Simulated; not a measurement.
# Simulated XPS, UPS and emission spectra of PtSe2, part 2 of 4

Wanted: projected DOS of PtSe2, weighted into photoemission and X-ray emission spectra, at several levels of theory.

What experiments report for this system:
- Band energy, bulk type-II Dirac point on Gamma-A at kz = 0.37 c*, against Fermi level: -1.48 eV (ARPES; single crystal cleaved in situ; 20 K). “Experimental evidence of type-II Dirac fermions in PtSe2”, 2017, arxiv:1703.04242.

DFT, PBE, plane-wave PAW, default files, scalar-relativistic (the session's first sound run).

So far. Step 2 (Self-consistent run, DOS and bands): The DOS rests on a finite mesh, so a small value at the Fermi level is uncertain. At the Fermi level the DOS is 0.39 states/eV a cell, and on the broadened curves Se 4p holds 65 % of the total there.

The database entry behind the starting cell has ideal inner coordinates that were not refined, so it need not match the best structure at ambient conditions.

**3. With spin–orbit coupling**

This step: DFT, PBE, plane-wave PAW, default files, with spin-orbit coupling.

Spin–orbit coupling splits and shifts levels of heavy atoms, so the bands are solved again with spinors.

input.yaml

```yaml
crystal:
  lattice:
    - [3.724, 0.0, 0.0]
    - [-1.862, 3.2250786037, 0.0]
    - [0.0, 0.0, 5.062]
  atoms:
    - { symbol: Pt, position: [0.0, 0.0, 0.0] }
    - { symbol: Se, position: [0.6666666667, 0.3333333333, 0.75] }
    - { symbol: Se, position: [0.3333333333, 0.6666666667, 0.25] }
kpoints:
  mp_grid: { grid: [12, 12, 6] }
  band_path:
    path:
      - [[0.0, 0.0, 0.0], [0.5, 0.0, 0.0], [0.333333, 0.333333, 0.0], [0.0, 0.0, 0.0], [0.0, 0.0, 0.5], [0.5, 0.0, 0.5], [0.333333, 0.333333, 0.5], [0.0, 0.0, 0.5]]
      - [[0.5, 0.0, 0.5], [0.5, 0.0, 0.0]]
      - [[0.333333, 0.333333, 0.5], [0.333333, 0.333333, 0.0]]
    npoints: 10
scf:
  occupations: { method: fermi_dirac, width: 0.02 }
  n_extra_bands: 20
hamiltonian:
  xc: pbe
  pseudopotentials: { kind: paw_fr }
output:
  forces: true
  stress: true
  dos:
    projected: true
    de: 0.05
    e_range: [-28, 12]
    nscf_kmesh: { grid: [18, 18, 10] }
    method: { smearing: { sigma: 0.08, scheme: gaussian } }
  fatbands: true
magnetization:
  noncollinear: true
  spin_orbit: true
```

Launch:

```bash
> dft run input.yaml --threads 2 --pin off --max-ram 4096MiB --backend cpu --events-out ev --progress --plain --runs-dir out
```

Numbers of over 12 decimals in the logs are rounded to 6 here.

Output:

```text
[...]
non-collinear run that drives no moment, with spin-orbit: no starting moment large enough to seed its density (crystal.atoms[].spin), no starting occupations that ask for one, no magnetisation constraint and no magnetic field, so the semilocal B_xc is pinned to zero
Crystal: 3 atoms, lattice volume = 60.796 Å³
Basis set: ecut = 420 eV, 1205 PW (Γ), exchange–correlation on 50×50×72 points (8 copies of the dense FFT grid, shifted against one another)
Bands: 70, of which v1, the nominal top of the filled ones, is band 50 counted from 1 (49 counted from 0)
Symmetry: 12 space group operations + 12 with time reversal
[...]
k-points: 100 of 864
Projection manifold: j_resolved (fully-relativistic pseudo-atomic orbitals)
[...]
SCF iter   1: F=—  HF=-23497.333427 eV  |F-HF|=—  |Δ(HF+E_count)|=         —  Δρ=5.32e-2  dr2=8.05e-1  dr2_m=0.00e0 (ungated)  ethr=3.10e-3  |M|=0.00e0 ∫|m|=0.00e0 μB  |m|>n=0.0e0 m-floor=0.0e0 τ_xc=0.0e0  β_m=0.30  ⟨swp⟩=6.1  Hψ=14967  notcnv=0  defer=528
[...]
spin=Noncollinear: Kerker preconditioning applied to the charge; magnetization (m_x, m_y, m_z) channels mix plain (no charge-response kernel on spin).
SCF iter   2: F=—  HF=-23497.252399 eV  |F-HF|=—  |Δ(HF+E_count)|=   8.10e-2  Δρ=3.64e-2  dr2=3.59e-1  dr2_m=0.00e0 (ungated)  ethr=1.61e-3  |M|=0.00e0 ∫|m|=0.00e0 μB  |m|>n=0.0e0 m-floor=0.0e0 τ_xc=0.0e0  β_m=0.57  ⟨swp⟩=2.0  Hψ=4327  notcnv=0  defer=1322
[...]
SCF iter  10: F=-23497.189009 eV  HF=-23497.189009 eV  |F-HF|=9.69e-9  |Δ(HF+E_count)|=   1.37e-7  Δρ=3.79e-6  dr2=8.03e-9  dr2_m=0.00e0 (ungated)  ethr=2.00e-10  |M|=0.00e0 ∫|m|=0.00e0 μB  |m|>n=0.0e0 m-floor=0.0e0 τ_xc=0.0e0  ⟨swp⟩=9.8  Hψ=16108  notcnv=0
SCF 1 converged in 10 iterations: F = -23497.189009 eV  dr2 = 8.03e-9
[...]
NSCF: frozen V_eff on 93 k-points
[...]
SCF converged after 10 iterations
Magnetization: |M| = 0.0000 μB,  M = (+0.0000, +0.0000, +0.0000) μB
Absolute magnetization: 0.0000 μB (∫|m|)
  site 0: m = (+0.0000, +0.0000, +0.0000) μB, |m| = 0.0000 μB  (R = 1.03 Å)
  site 1: m = (+0.0000, +0.0000, +0.0000) μB, |m| = 0.0000 μB  (R = 1.03 Å)
  site 2: m = (+0.0000, +0.0000, +0.0000) μB, |m| = 0.0000 μB  (R = 1.03 Å)
Free energy (F): -23497.189009 eV
[...]
Internal energy: -23497.187745 eV  (E = F + TS)
E sigma→0 (E₀):  -23497.188377 eV
Entropy (-TS):   -0.001264 eV (-0.421 meV/atom)
Fermi energy:    13.451813 eV
[...]
--- Forces (eV/Å), atoms counted from 1 ---
  atom   1  Pt    -0.00000000     0.00000000     0.00000000
  atom   2  Se     0.00000000    -0.00000000    -0.56896450
  atom   3  Se    -0.00000000     0.00000000     0.56896450
  max |Σ_I F_I| component: 2.63e-31 eV/Å
--- Stress (GPa, compression-positive) ---
        7.941413      -0.000000      -0.000000
       -0.000000       7.941413       0.000000
       -0.000000       0.000000       6.193490
  P = ⅓ Tr σ = 7.3588 GPa (73.588 kbar)
--- Band table (eV; the first three rows and the last of 100) ---
  k-point 0: bands = [... 46 lower, 12.4876, 12.4876, 13.7705, 13.7705, 14.7538, 14.7538, 14.8621, 14.8621, ... 16 higher]
  k-point 1: bands = [... 46 lower, 12.3551, 12.3551, 13.1450, 13.1450, 14.9748, 14.9748, 15.0569, 15.0569, ... 16 higher]
  k-point 2: bands = [... 46 lower, 12.1205, 12.1205, 12.1302, 12.1302, 15.4018, 15.4018, 15.4614, 15.4614, ... 16 higher]
  k-point 99: bands = [... 46 lower, 10.7860, 10.7860, 11.0034, 11.0034, 15.3076, 15.3076, 15.3943, 15.3943, ... 16 higher]
```

The job ended after 4.6 min (2 threads of Arm Neoverse V2, shared host; peak memory 1.4 GiB; 9.2 min of CPU time).

This step gave:

```yaml
free_energy: -23497.1890 eV
energy_at_zero_smearing: -23497.1884 eV
smearing_term_ts: 0.001264 eV
fermi_energy: 13.45 eV
pressure: 7.359 GPa
share_of_occupied_states_in_no_projected_shell: 0.0096 of the occupied states in the window
dos_at_the_fermi_level: 0.6926 states/eV/cell
```

The electronic bands at the labelled points (eV, zero at the Fermi level; # counts the bands kept):

```csv
point,#15,#16,#17,#18,#19,#20,#21,#22
Γ,-0.93,-0.93,0.35,0.35,1.33,1.33,1.44,1.44
halfway,-1.87,-1.87,-1.29,-1.29,1.23,1.23,1.74,1.74
M,-3.35,-3.35,-2.85,-2.85,0.62,0.62,2.27,2.27
halfway,-2.88,-2.88,-1.82,-1.82,0.33,0.33,1.01,1.01
K,-2.04,-2.04,-1.83,-1.83,-0.09,-0.09,0.06,0.06
halfway,-2.29,-2.29,-0.54,-0.54,0.59,0.59,1.53,1.53
Γ,-0.93,-0.93,0.35,0.35,1.33,1.33,1.44,1.44
halfway,-1.18,-1.18,-0.81,-0.81,1.77,1.77,1.84,1.84
A,-1.77,-1.77,-1.39,-1.39,2.20,2.20,2.26,2.26
halfway,-1.56,-1.56,-1.25,-1.25,0.53,0.53,1.09,1.09
L,-3.00,-3.00,-1.45,-1.45,0.92,0.92,1.48,1.48
halfway,-2.49,-2.49,-2.19,-2.19,1.35,1.35,1.92,1.92
H,-2.63,-2.63,-2.42,-2.42,1.89,1.89,1.98,1.98
halfway,-1.60,-1.60,-1.46,-1.46,0.17,0.17,1.32,1.32
A,-1.77,-1.77,-1.39,-1.39,2.20,2.20,2.26,2.26
jump to L,-3.00,-3.00,-1.45,-1.45,0.92,0.92,1.48,1.48
halfway,-3.07,-3.07,-2.27,-2.27,1.33,1.33,1.56,1.56
M,-3.35,-3.35,-2.85,-2.85,0.62,0.62,2.27,2.27
jump to H,-2.63,-2.63,-2.42,-2.42,1.89,1.89,1.98,1.98
halfway,-2.40,-2.40,-2.20,-2.20,0.92,0.92,0.95,0.95
K,-2.04,-2.04,-1.83,-1.83,-0.09,-0.09,0.06,0.06
```

Of the projections kept (Pt s, Pt d, Se s, Se p, not projected), the largest for each band there; the rest of the weight can lie on other orbitals:

| point | #15 | #16 | #17 | #18 | #19 | #20 | #21 | #22 |
| --- | --- | --- | --- | --- | --- | --- | --- | --- |
| Γ | Se p 0.98 | Se p 0.98 | Se p 0.97 | Se p 0.97 | Se p 0.71 | Se p 0.71 | Se p 0.67 | Se p 0.67 |
| M | Pt d 0.89 | Pt d 0.89 | Pt d 0.66 | Pt d 0.66 | Se p 0.52 | Se p 0.52 | Se p 0.73 | Se p 0.73 |
| K | Se p 0.67 | Se p 0.67 | Se p 0.49 | Se p 0.49 | Se p 0.49 | Se p 0.49 | Se p 0.46 | Se p 0.46 |
| Γ | Se p 0.98 | Se p 0.98 | Se p 0.97 | Se p 0.97 | Se p 0.71 | Se p 0.71 | Se p 0.67 | Se p 0.67 |
| A | Pt d 0.37 | Pt d 0.37 | Se p 0.99 | Se p 0.99 | Se p 0.73 | Se p 0.73 | Se p 0.69 | Se p 0.69 |
| L | Pt d 0.84 | Pt d 0.84 | Se p 0.94 | Se p 0.94 | Se p 0.67 | Se p 0.67 | Se p 0.52 | Se p 0.52 |

This run's widths, added to any smearing of the DOS itself: Gaussian 0.1 eV, Lorentzian 0.1 eV plus 0.03 an eV of depth. Intensity against binding energy, zero at the Fermi level; values in % of the maximum within 13 eV:

```csv
binding energy (eV),60 eV,1486.7 eV,5950 eV,8047.8 eV
-1,0.542,0.678,0.657,0.666
0,3.42,5.05,4.63,4.66
1,9.15,15.3,13.4,13.3
2,35.4,47.4,43.3,43.0
3,48.1,54.1,52.2,52.2
4,46.1,45.8,45.6,45.4
5,66.8,70.8,70.3,70.6
6,58.5,66.2,64.8,65.2
7,43.3,51.7,50.1,50.6
8,4.13,5.22,5.17,5.31
9,1.31,1.67,1.78,1.88
10,0.790,1.15,1.36,1.50
11,0.662,1.20,1.60,1.86
12,0.886,2.10,3.10,3.71
13,3.87,11.1,17.3,21.1
14,14.6,42.6,66.4,80.9
15,3.39,12.7,20.6,25.5
16,0.822,2.80,4.50,5.55
17,0.332,0.919,1.41,1.71
```

Spectra as before, but with a recipe of its own (widths, and in some runs the light), which changes peak heights and what is resolved: Gaussian 0.1 eV, Lorentzian 0.1 eV plus 0.03 times the binding energy, unpolarised light, analyser at 90°, Fermi edge at 300 K; some photon energies differ too.

The two runs compared:

| quantity | this run | base run | difference |
| --- | --- | --- | --- |
| DOS at the Fermi level (states/eV/cell) | 0.6926 | 0.3934 | 0.299 |

**4. With RPBE**

This step: DFT, RPBE, plane-wave PAW, default files, scalar-relativistic.

The run is repeated with RPBE on the same cell, to see how much the levels hang on the functional.

input.yaml, as its differences from that of step 3:

```diff
@@ -19,6 +19,6 @@
   occupations: { method: fermi_dirac, width: 0.02 }
-  n_extra_bands: 20
+  n_extra_bands: 10
 hamiltonian:
-  xc: pbe
-  pseudopotentials: { kind: paw_fr }
+  xc: rpbe
+  pseudopotentials: { kind: paw }
 output:
@@ -31,6 +31,2 @@
     nscf_kmesh: { grid: [18, 18, 10] }
-    method: { smearing: { sigma: 0.08, scheme: gaussian } }
   fatbands: true
-magnetization:
-  noncollinear: true
-  spin_orbit: true
```

Output:

```text
[...]
Crystal: 3 atoms, lattice volume = 60.796 Å³
Basis set: ecut = 420 eV, 1205 PW (Γ), exchange–correlation on 50×50×72 points (8 copies of the dense FFT grid, shifted against one another)
Bands: 35, of which v1, the nominal top of the filled ones, is band 25 counted from 1 (24 counted from 0)
Symmetry: 12 space group operations
[...]
k-points: 100 of 864
[...]
SCF iter   1: F=—  HF=-23487.956853 eV  |F-HF|=—  |Δ(HF+E_count)|=         —  Δρ=2.99e-3  dr2=2.85e-3  ethr=1.77e-3  ⟨swp⟩=6.0  Hψ=14665  notcnv=0  defer=3
[...]
SCF iter   6: F=-23487.959159 eV  HF=-23487.959159 eV  |F-HF|=1.28e-8  |Δ(HF+E_count)|=   2.88e-8  Δρ=6.32e-6  dr2=2.52e-8  ethr=2.00e-10  ⟨swp⟩=8.7  Hψ=17255  notcnv=0
SCF 1 converged in 6 iterations: F = -23487.959159 eV  dr2 = 2.52e-8
[...]
SCF converged after 6 iterations
Free energy (F): -23487.959159 eV
[...]
Internal energy: -23487.958047 eV  (E = F + TS)
E sigma→0 (E₀):  -23487.958603 eV
Entropy (-TS):   -0.001112 eV (-0.371 meV/atom)
Fermi energy:    13.512547 eV
[...]
--- Forces (eV/Å), atoms counted from 1 ---
  atom   1  Pt    -0.00000000    -0.00000000     0.00000000
  atom   2  Se     0.00000000    -0.00000000    -0.61360286
  atom   3  Se    -0.00000000     0.00000000     0.61360286
  max |Σ_I F_I| component: 2.31e-18 eV/Å
--- Stress (GPa, compression-positive) ---
       10.460867      -0.000000      -0.000000
       -0.000000      10.460867       0.000000
       -0.000000       0.000000       8.541304
  P = ⅓ Tr σ = 9.8210 GPa (98.210 kbar)
--- Band table (eV; the first three rows and the last of 100) ---
  k-point 0: bands = [... 21 lower, 10.8161, 12.3362, 12.3362, 13.8178, 14.8804, 14.8804, 17.1041, 17.7586, ... 6 higher]
  k-point 1: bands = [... 21 lower, 10.7967, 12.2140, 12.2140, 13.2020, 15.0897, 15.0897, 17.3176, 18.3681, ... 6 higher]
  k-point 2: bands = [... 21 lower, 10.6859, 11.9995, 11.9995, 12.1568, 15.5068, 15.5068, 17.8859, 19.3695, ... 6 higher]
  k-point 99: bands = [... 21 lower, 9.2502, 9.7136, 10.8852, 10.8852, 15.4290, 15.4290, 19.9833, 20.7645, ... 6 higher]
```

The job ended after 20 s (2 threads; peak memory 0.55 GiB; 40 s of CPU time).

Numbers from this step:

* free energy: -23487.9592 eV
* energy at zero smearing: -23487.9586 eV
* smearing term TS: 0.001112 eV
* Fermi energy: 13.51 eV
* pressure: 9.821 GPa
* share of occupied states in no projected shell: 0.0091 of the occupied states in the window
* DOS at the Fermi level: 0.3521 states/eV/cell

Electronic bands along the path, in eV, zero at the Fermi level; # counts the bands kept:

```csv
point,#6,#7,#8,#9,#10,#11,#12,#13
Γ,-2.67,-1.15,-1.15,0.33,1.40,1.40,3.62,4.28
halfway,-3.55,-2.20,-1.90,-1.35,1.25,1.74,4.79,6.41
M,-3.62,-3.60,-3.51,-3.05,0.63,2.29,4.76,5.84
halfway,-3.65,-3.34,-2.92,-1.84,0.34,1.03,4.40,6.68
K,-3.87,-2.76,-1.92,-1.92,-0.01,-0.01,4.05,7.63
halfway,-3.59,-2.62,-2.34,-0.54,0.62,1.55,5.07,6.55
Γ,-2.67,-1.15,-1.15,0.33,1.40,1.40,3.62,4.28
halfway,-2.72,-1.38,-1.38,-0.82,1.81,1.81,4.09,5.41
A,-2.98,-1.78,-1.58,-1.58,2.24,2.24,4.80,6.35
halfway,-3.43,-1.65,-1.56,-1.41,0.54,1.11,4.42,6.12
L,-3.61,-3.31,-2.93,-1.46,0.93,1.49,4.54,4.83
halfway,-3.67,-3.66,-2.54,-2.23,1.37,1.92,5.20,5.86
H,-4.23,-3.77,-2.60,-2.60,1.95,1.95,6.50,7.28
halfway,-3.46,-1.91,-1.64,-1.58,0.18,1.34,5.31,6.18
A,-2.98,-1.78,-1.58,-1.58,2.24,2.24,4.80,6.35
jump to L,-3.61,-3.31,-2.93,-1.46,0.93,1.49,4.54,4.83
halfway,-3.61,-3.37,-3.28,-2.31,1.34,1.57,3.97,5.25
M,-3.62,-3.60,-3.51,-3.05,0.63,2.29,4.76,5.84
jump to H,-4.23,-3.77,-2.60,-2.60,1.95,1.95,6.50,7.28
halfway,-3.89,-3.42,-2.33,-2.33,0.95,0.95,5.18,7.66
K,-3.87,-2.76,-1.92,-1.92,-0.01,-0.01,4.05,7.63
```

Of the projections kept (Pt s, Pt d, Se s, Se p, not projected), the largest for each band there; the rest of the weight can lie on other orbitals:

```csv
point,#6,#7,#8,#9,#10,#11,#12,#13
Γ,Pt d 0.65,Se p 0.97,Se p 0.97,Se p 0.98,Se p 0.69,Se p 0.69,not projected 0.98,Pt s 0.56
M,Se p 0.97,Pt d 1.00,Pt d 0.95,Pt d 0.57,Se p 0.53,Se p 0.73,Pt s 0.35,not projected 1.00
K,Pt d 0.98,Se p 0.96,Se p 0.58,Se p 0.58,Se p 0.49,Se p 0.49,Pt s 0.46,not projected 0.81
Γ,Pt d 0.65,Se p 0.97,Se p 0.97,Se p 0.98,Se p 0.69,Se p 0.69,not projected 0.98,Pt s 0.56
A,Se p 0.94,Pt d 0.35,Se p 0.99,Se p 0.99,Se p 0.71,Se p 0.71,not projected 1.00,Pt s 0.46
L,Pt d 1.00,Pt d 0.79,Se p 0.96,Se p 0.94,Se p 0.67,Se p 0.53,Pt s 0.47,not projected 0.98
```

Maxima picked by a test of local sharpness, so broad peaks and shoulders can be missing; peaks within 0.45 eV of a curve's cut are left out. Valence peaks, by row:

```csv
photon energy (eV),binding energy (eV),height (% of the maximum within 13 eV),main shell,its share (%)
60,13.75,10.31,Pt 5d,51.26
60,6.15,69.16,Pt 5d,96.03
60,4.6,85.55,Pt 5d,97.33
60,3.55,100,Pt 5d,98.04
1487,13.8,30.1,Se 4s,81.74
1487,6.15,77.57,Pt 5d,75.54
1487,4.6,88.94,Pt 5d,82.59
1487,3.5,100,Pt 5d,86.06
2150,13.8,31.14,Se 4s,82.24
2150,6.15,76.5,Pt 5d,77.74
2150,4.6,88.55,Pt 5d,84.2
2150,3.55,100,Pt 5d,87.8
9252,13.8,61.02,Se 4s,89.98
9252,6.1,75.73,Pt 5d,77.42
9252,4.6,88.24,Pt 5d,83.37
9252,3.5,100,Pt 5d,86.19
```

Spectra as before, but with a recipe of its own (widths, and in some runs the light), which changes peak heights and what is resolved: Gaussian 0.3 eV, Lorentzian 0.2 eV plus 0.08 times the binding energy, unpolarised light, analyser at 60°, Fermi edge at 300 K; some photon energies differ too.

The two runs compared:

| quantity | this run | base run | difference |
| --- | --- | --- | --- |
| DOS at the Fermi level (states/eV/cell) | 0.3521 | 0.3934 | -0.0413 |

(Continued in part 3 of 4.)

[Logs are printed without paths, hosts, clocks, repeated set-up lines and the standing remarks that a program may print on its own settings, such as how far it seeks lower states.]

[Hosts, paths, dates, database ids (printed as entryN), source tags and the programs' standing remarks are cut or masked in the printed files.]

[Maps of the electrostatic potential energy from the program leave out the sawtooth potential of an applied field or a dipole correction, so their vacuum need not be flat; work functions include it.]

[Peak lists hold at most the 14 tallest peaks of each spectrum; further lines can be left out.]
